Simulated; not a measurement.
# V_O in Al2O3 (R-3c), charge +2, part 2 of 2

One charge state (+2) of a vacancy in Al2O3 (R-3c), run in a cell of 90 host atoms with 1 O taken out.

Plane-wave PAW DFT, PBEsol; relaxation and single points of a defect supercell at fixed charge in a uniform background.

So far: Set-up; Relaxing the atoms, PBEsol.

## (3) Single point on the relaxed structure

Level of this step: plane-wave PAW DFT, PBEsol; single point of a charged defect supercell on the structure relaxed with PBEsol; PAW set soft_1.

The relaxed structure is kept and the sampling changed to a 2×2×2 shifted mesh. This run also reports how far each state near the gap is spread.

The sampling is now a 2×2×2 shifted mesh.

Input file qp2.point/input.yaml:

```yaml
crystal:
  checkpoint: "../qp2.relax.run"
  host: checkpoint
total_charge: 2
basis:
  ecutwfc: 420
  xc_grid: 2
hamiltonian:
  xc: pbesol
  pseudopotentials: { kind: paw, paw: { folder: soft_1 }, xc_functional: pbe }
kpoints:
  mp_grid: { grid: [2, 2, 2], shift: [0.5, 0.5, 0.5] }
scf:
  occupations: { method: fermi_dirac, width: 0.01 }
  max_iter: 80
output:
  forces: true
  eigenvalues: true
  charged_corrections:
    epsilon: [3.29, 3.29, 3.26]
    static_epsilon: [9.66, 9.66, 11.75]
    defect_position: [0.537221, 0.435277, 0.416667]
  eigenstates: { localisation: true }
  populations: true
  band_densities: [{ bands: [v1, v1] }, { bands: [c1, c1] }]
  write_density: true
  write_potential: true
  volumetric_format: npy
checkpoint:
  read: "../qp2.relax.run"
  write: "../qp2.point.run"
  compress: false
  write_wavefunctions: false
  write_every: 100000
```

On the command line:

```console
> dft run input.yaml --threads 4 --pin off --max-ram 7536MiB --backend cpu --events-out ev --progress --plain --runs-dir out
```

Numbers of over 12 decimals in the logs are rounded to 6 here.

Output:

```text
[...]
crystal.checkpoint: the structure is that of <dir>, a `relax` run, at its step 6: its result, under pbesol at a charge of 2 e; 89 atoms read, 0 with a starting moment; crystal.structure_sha256 for this input is
[...]
Crystal: 89 atoms, lattice volume = 770.306 Å³
Basis set: ecut = 420 eV, 15025 PW (Γ), exchange–correlation on 120×120×180 points (8 copies of the dense FFT grid, shifted against one another)
Bands: 301, of which v1, the nominal top of the filled ones, is band 212 counted from 1 (211 counted from 0)
Symmetry: 1 space group operations
[...]
k-points: 4 of 8 (time reversal used)
[...]
SCF iter   6: F=-48765.531044 eV  HF=-48765.531044 eV  |F-HF|=5.89e-10  |Δ(HF+E_count)|=   8.08e-7  Δρ=3.08e-6  dr2=6.51e-8  ethr=2.36e-11  ⟨swp⟩=21.5  Hψ=10179  notcnv=0
SCF 1 converged in 6 iterations: F = -48765.531044 eV  dr2 = 6.51e-8
[...]
SCF converged after 6 iterations
Free energy (F): -48765.531044 eV
[...]
Internal energy: -48765.531044 eV  (E = F + TS)
E sigma→0 (E₀):  -48765.531044 eV
Fermi energy:    9.189665 eV
[...]
--- Forces (eV/Å), atoms counted from 1 ---
  atom   1  Al     0.00053117     0.00021913    -0.01111591
  atom   2  Al    -0.00793144    -0.00806808     0.00644171
  [... 2 atoms left out ...]
  atom   5  Al    -0.02539255    -0.01170301    -0.00487257
  [... 8 atoms left out ...]
  atom  14  Al    -0.01687075    -0.00826591     0.00219645
  [... 12 atoms left out ...]
  atom  27  Al    -0.01290420     0.00783686     0.00071932
  [... 7 atoms left out ...]
  atom  35  Al     0.01279010    -0.00086641     0.01054760
  [... 2 atoms left out ...]
  atom  38  O      0.05382473     0.00292836    -0.00480982
  [... 10 atoms left out ...]
  atom  49  O      0.02429578    -0.01658263    -0.03012980
  atom  50  O      0.03145659    -0.01893222    -0.03608915
  [... 12 atoms left out ...]
  atom  63  O     -0.00973056     0.00010757    -0.00395805
  [... 11 atoms left out ...]
  atom  75  O      0.02654715     0.02530757     0.02480094
  [... 9 atoms left out ...]
  atom  85  O     -0.02514946    -0.00875280     0.02253295
  [... 4 atoms left out ...]
  max |Σ_I F_I| component: 1.26e-5 eV/Å
[...]
F Makov-Payne    = n/a  (the rows are of the electrons' constant alone; dft place-levels tells what screens the charge)
[...]
--- Band table (eV) ---
[...]
[... further k-points left out ...]
--- Löwdin populations: 89 sites ---
  site symbol       q [e]
     0     Al      1.7321
     1     Al      1.7256
  [... 2 atoms left out ...]
     4     Al      1.7103
  [... 8 atoms left out ...]
    13     Al      1.7103
  [... 12 atoms left out ...]
    26     Al      1.7143
  [... 7 atoms left out ...]
    34     Al      1.7142
  [... 2 atoms left out ...]
    37      O      6.7489
  [... 10 atoms left out ...]
    48      O      6.7443
    49      O      6.7440
  [... 12 atoms left out ...]
    62      O      6.7490
  [... 11 atoms left out ...]
    74      O      6.7632
  [... 9 atoms left out ...]
    84      O      6.7631
  [... 4 atoms left out ...]
  spilling = 0.007810 (of n_electrons = 424.000000)
--- Band densities, each state counted as filled ---
  window                                       electrons  max residual (eV)  cut levels
  bands: [v1, v1]                               2.000000             2.6e-9           0
  bands: [c1, c1]                               2.000000             1.6e-4           0
```

It took 82 s on 4 threads of Arm Neoverse V1, shared host; peak memory 4.2 GiB; 5.3 min of CPU time.

Under PBEsol at a 2×2×2 shifted mesh the largest force component on this structure is 0.05 eV/Å.

From eigenstates.tsv, first k-point; energies on the run's zero. The participation number counts the atoms that a state is spread over, of 89; bands count from 0.

```csv
spin,band,energy (eV),occupation,participation,largest share on,share
both,206,7.177,2.00,36.6,O55,0.06
both,207,7.192,2.00,33.9,O76,0.08
both,208,7.217,2.00,31.0,O74,0.08
both,209,7.235,2.00,31.2,O51,0.08
both,210,7.263,2.00,41.5,O69,0.05
both,211,7.357,2.00,36.5,O84,0.05
both,212,11.107,0.00,11.5,Al35,0.17
both,213,14.362,0.00,18.3,Al27,0.18
both,214,14.677,0.00,15.4,Al35,0.19
both,215,15.091,0.00,62.4,Al27,0.06
both,216,15.369,0.00,33.7,Al5,0.12
```

Under PBEsol at the first k-point of a 2×2×2 shifted mesh, the highest filled state is spread over 37 of 89 atoms, and the lowest empty one, 3.75 eV above it, is spread over 11 of 89 atoms.

Löwdin populations of the atoms near the centre, and their excess over far atoms of the same element, which can also hold differences between inequivalent host sites (the log counts sites from 0):

```csv
atom,distance from the centre (Å),electrons,excess
Al35,2.15,1.714,-0.015
Al27,2.15,1.714,-0.015
Al5,2.15,1.710,-0.019
Al14,2.16,1.710,-0.019
O63,2.42,6.749,-0.016
O38,2.43,6.749,-0.016
O49,2.56,6.744,-0.021
O50,2.57,6.744,-0.021
```

Smooth density of the highest filled band in the ac plane at fractional y = 0.435, through the centre, with atoms of O within 0.45 Å of it.

Ten steps, logarithmic in the rise over the least value, from '_' (0.00 × 1e-2 Å⁻³) to '@' (4.63 × 1e-2 Å⁻³), each cell a mean:
```
::::::______..==++++--________::====--..____..
++++==::____::++##%%**::____::==****==::__..--
++++==..____..==####**--..__..--++==--..__..--
::::..__....__::====--..__..__....::..........
..__..--++==..........--==++++--..::==++==--::
::..--**@@@@**==::..==##@@@@%%++..--##@@@@##++
::..::==##%%##==....--##@@%%##++..::**%%%%##==
______..::----::____..--------::....::------..
::::..________________________________________
--==::____________..__________......________..
::--::________________________......__________
__....________________________________________
__________..::..______________________..::..__
________::====::____________________..--==::..
________::==--..______________________..----..
__________..__________________________________
......________________________......__________
..::::..______........________..----..________
__....__________....__________..::--..________
______....____________....______..______......
::__::========::....--++**==..______::--==++==
--..==%%@@@@##==::::==##@@%%++--__..==##@@@@##
--..==##%%##**--....--++####**--....==##%%%%**
..__..::--::....::::..__..--::........::----::
```
Columns run along a (8.3 Å), rows up along c (13.0 Å). Atoms in or near the plane, at fractional coordinates: O at (0.24, 0.42), O at (0.56, 0.75), O at (0.90, 0.08), O at (0.20, 0.08), O at (0.87, 0.75), O at (0.23, 0.75), O at (0.56, 0.08), O at (0.90, 0.42).

Smooth density of the lowest empty band in the ac plane at fractional y = 0.435, through the centre, with atoms of O within 0.45 Å of it.

Ten steps, logarithmic in the rise over the least value, from '0' (0.00 Å⁻³) to '9' (0.16 Å⁻³), each cell a mean:
```
00000000000000000000000
00000000000000000000000
00000000000000000000000
00000000000000000000000
00000000000000000000000
00001100000000000001100
00000210000011000001100
00000000000000000000000
00000000000000000000000
00000000000000010000000
00000000112332101000000
00000000256776542000000
22332142478999875302201
33456797479999987437754
23345575478999998526543
11111010468888886411001
00000000135665532100000
00000000111111023200000
00000000000000010110000
00000000000000001110000
00000000000000000100000
00001200000011000001210
00000000000000000000010
00000000000000000000000
```
Columns run along a (8.3 Å), rows up along c (13.0 Å). Atoms in or near the plane, at fractional coordinates: O at (0.24, 0.42), O at (0.56, 0.75), O at (0.90, 0.08), O at (0.20, 0.08), O at (0.87, 0.75), O at (0.23, 0.75), O at (0.56, 0.08), O at (0.90, 0.42).

Electrostatic potential energy in the ac plane at fractional y = 0.435, through the centre, with atoms of O within 0.45 Å of it. With pseudopotentials it is smooth inside the atoms' cores, unlike the true potential.

Ten even steps from '0' (-28 eV) to '9' (13 eV), each cell a mean:
```
55579998767899999999987
77789999778999998899998
99999998778999876679999
99999987667899865578999
99998676556866776776689
88861027778400289850028
66662148999611388861037
55578899999988765678887
76789999999999755578998
87899998889999877789999
87899986567899999999999
65689986557899999999997
55577567778899999998677
77772004899999999982006
99994115888999887773127
99999887677899876567899
99999986557899987678999
98999987778999986689999
76789999999999987799998
55578999999999876689987
76776689999966765577667
88830038998300476772003
88851157667512699994115
66688886556889999999887
```
Columns run along a (8.3 Å; values clipped at the 3rd and 97th percentile), rows up along c (13.0 Å). Atoms in or near the plane, at fractional coordinates: O at (0.24, 0.42), O at (0.56, 0.75), O at (0.90, 0.08), O at (0.20, 0.08), O at (0.87, 0.75), O at (0.23, 0.75), O at (0.56, 0.08), O at (0.90, 0.42).

From the caveats of place-levels on the PBEsol run of this state at a 2×2×2 shifted mesh, each cut to its opening words:

- charge +2: it parts from the run that its charge is read beside by 2 carriers, of which the mean alone is read, by its potential at epsilon [3.29, 3.29, 3.26], taken for [...]

## (4) What came out

| Quantity | Value |
| --- | --- |
| charge | +2 |
| total moment | none, the run has no spin polarisation |
| energy gained in the first finished relaxation of this state as set up | 4.83 eV, from the randomly displaced start |
| largest displacement from the ideal sites | 0.29 Å |
| atoms nearest to the centre | Al 2.15, Al 2.15, Al 2.15, Al 2.16, O 2.42, O 2.43 Å |
| correction by place-levels, image charge and alignment (PBEsol) | 0.53 eV |
| highest filled state at the first k-point | spread over 37 of 89 atoms |
| lowest empty state at the first k-point | 3.75 eV above it, spread over 11 of 89 atoms |

In words: At charge +2 the cell relaxes by 4.83 eV from its start (a figure that depends in part on that start) in its first finished relaxation; after the last one (PBEsol) atoms stand up to 0.29 Å from the ideal sites; at the first k-point the highest filled state is spread over 37 of 89 atoms and the lowest empty one lies 3.75 eV above it. place-levels (PBEsol) holds charge +2 at 0 μB, and puts (+2/+1) at 2.33 eV above the valence top, with a gap of 6.04 eV. The energy fell by 4.826 eV from the randomly displaced start; against the sites as typed, Al35 ends farthest off, by 0.29 Å, once the mean shift is taken out. Against a neutral run at the same places, place-levels reads the difference in charge as narrow (1.04 Å where it is widest against the cell, wide from 1.24 Å); the carrier so read can be that of either run. Limits: the images are only 8.3 Å apart; PBEsol makes the gap too small and tends to spread out bound carriers.

[Logs are printed without paths, hosts, clocks, repeated set-up lines and the standing remarks that a program may print on its own settings, such as how far it seeks lower states.]

[Hosts, paths, dates, database ids (printed as entryN), source tags and the programs' standing remarks are cut or masked in the printed files.]

[A defect's name tells the site on which it was built; relaxed atoms can leave that site.]

[For some hosts the program warned that the k-mesh of the response run may be too coarse for force constants and the static dielectric constant; such warnings are not shown here.]
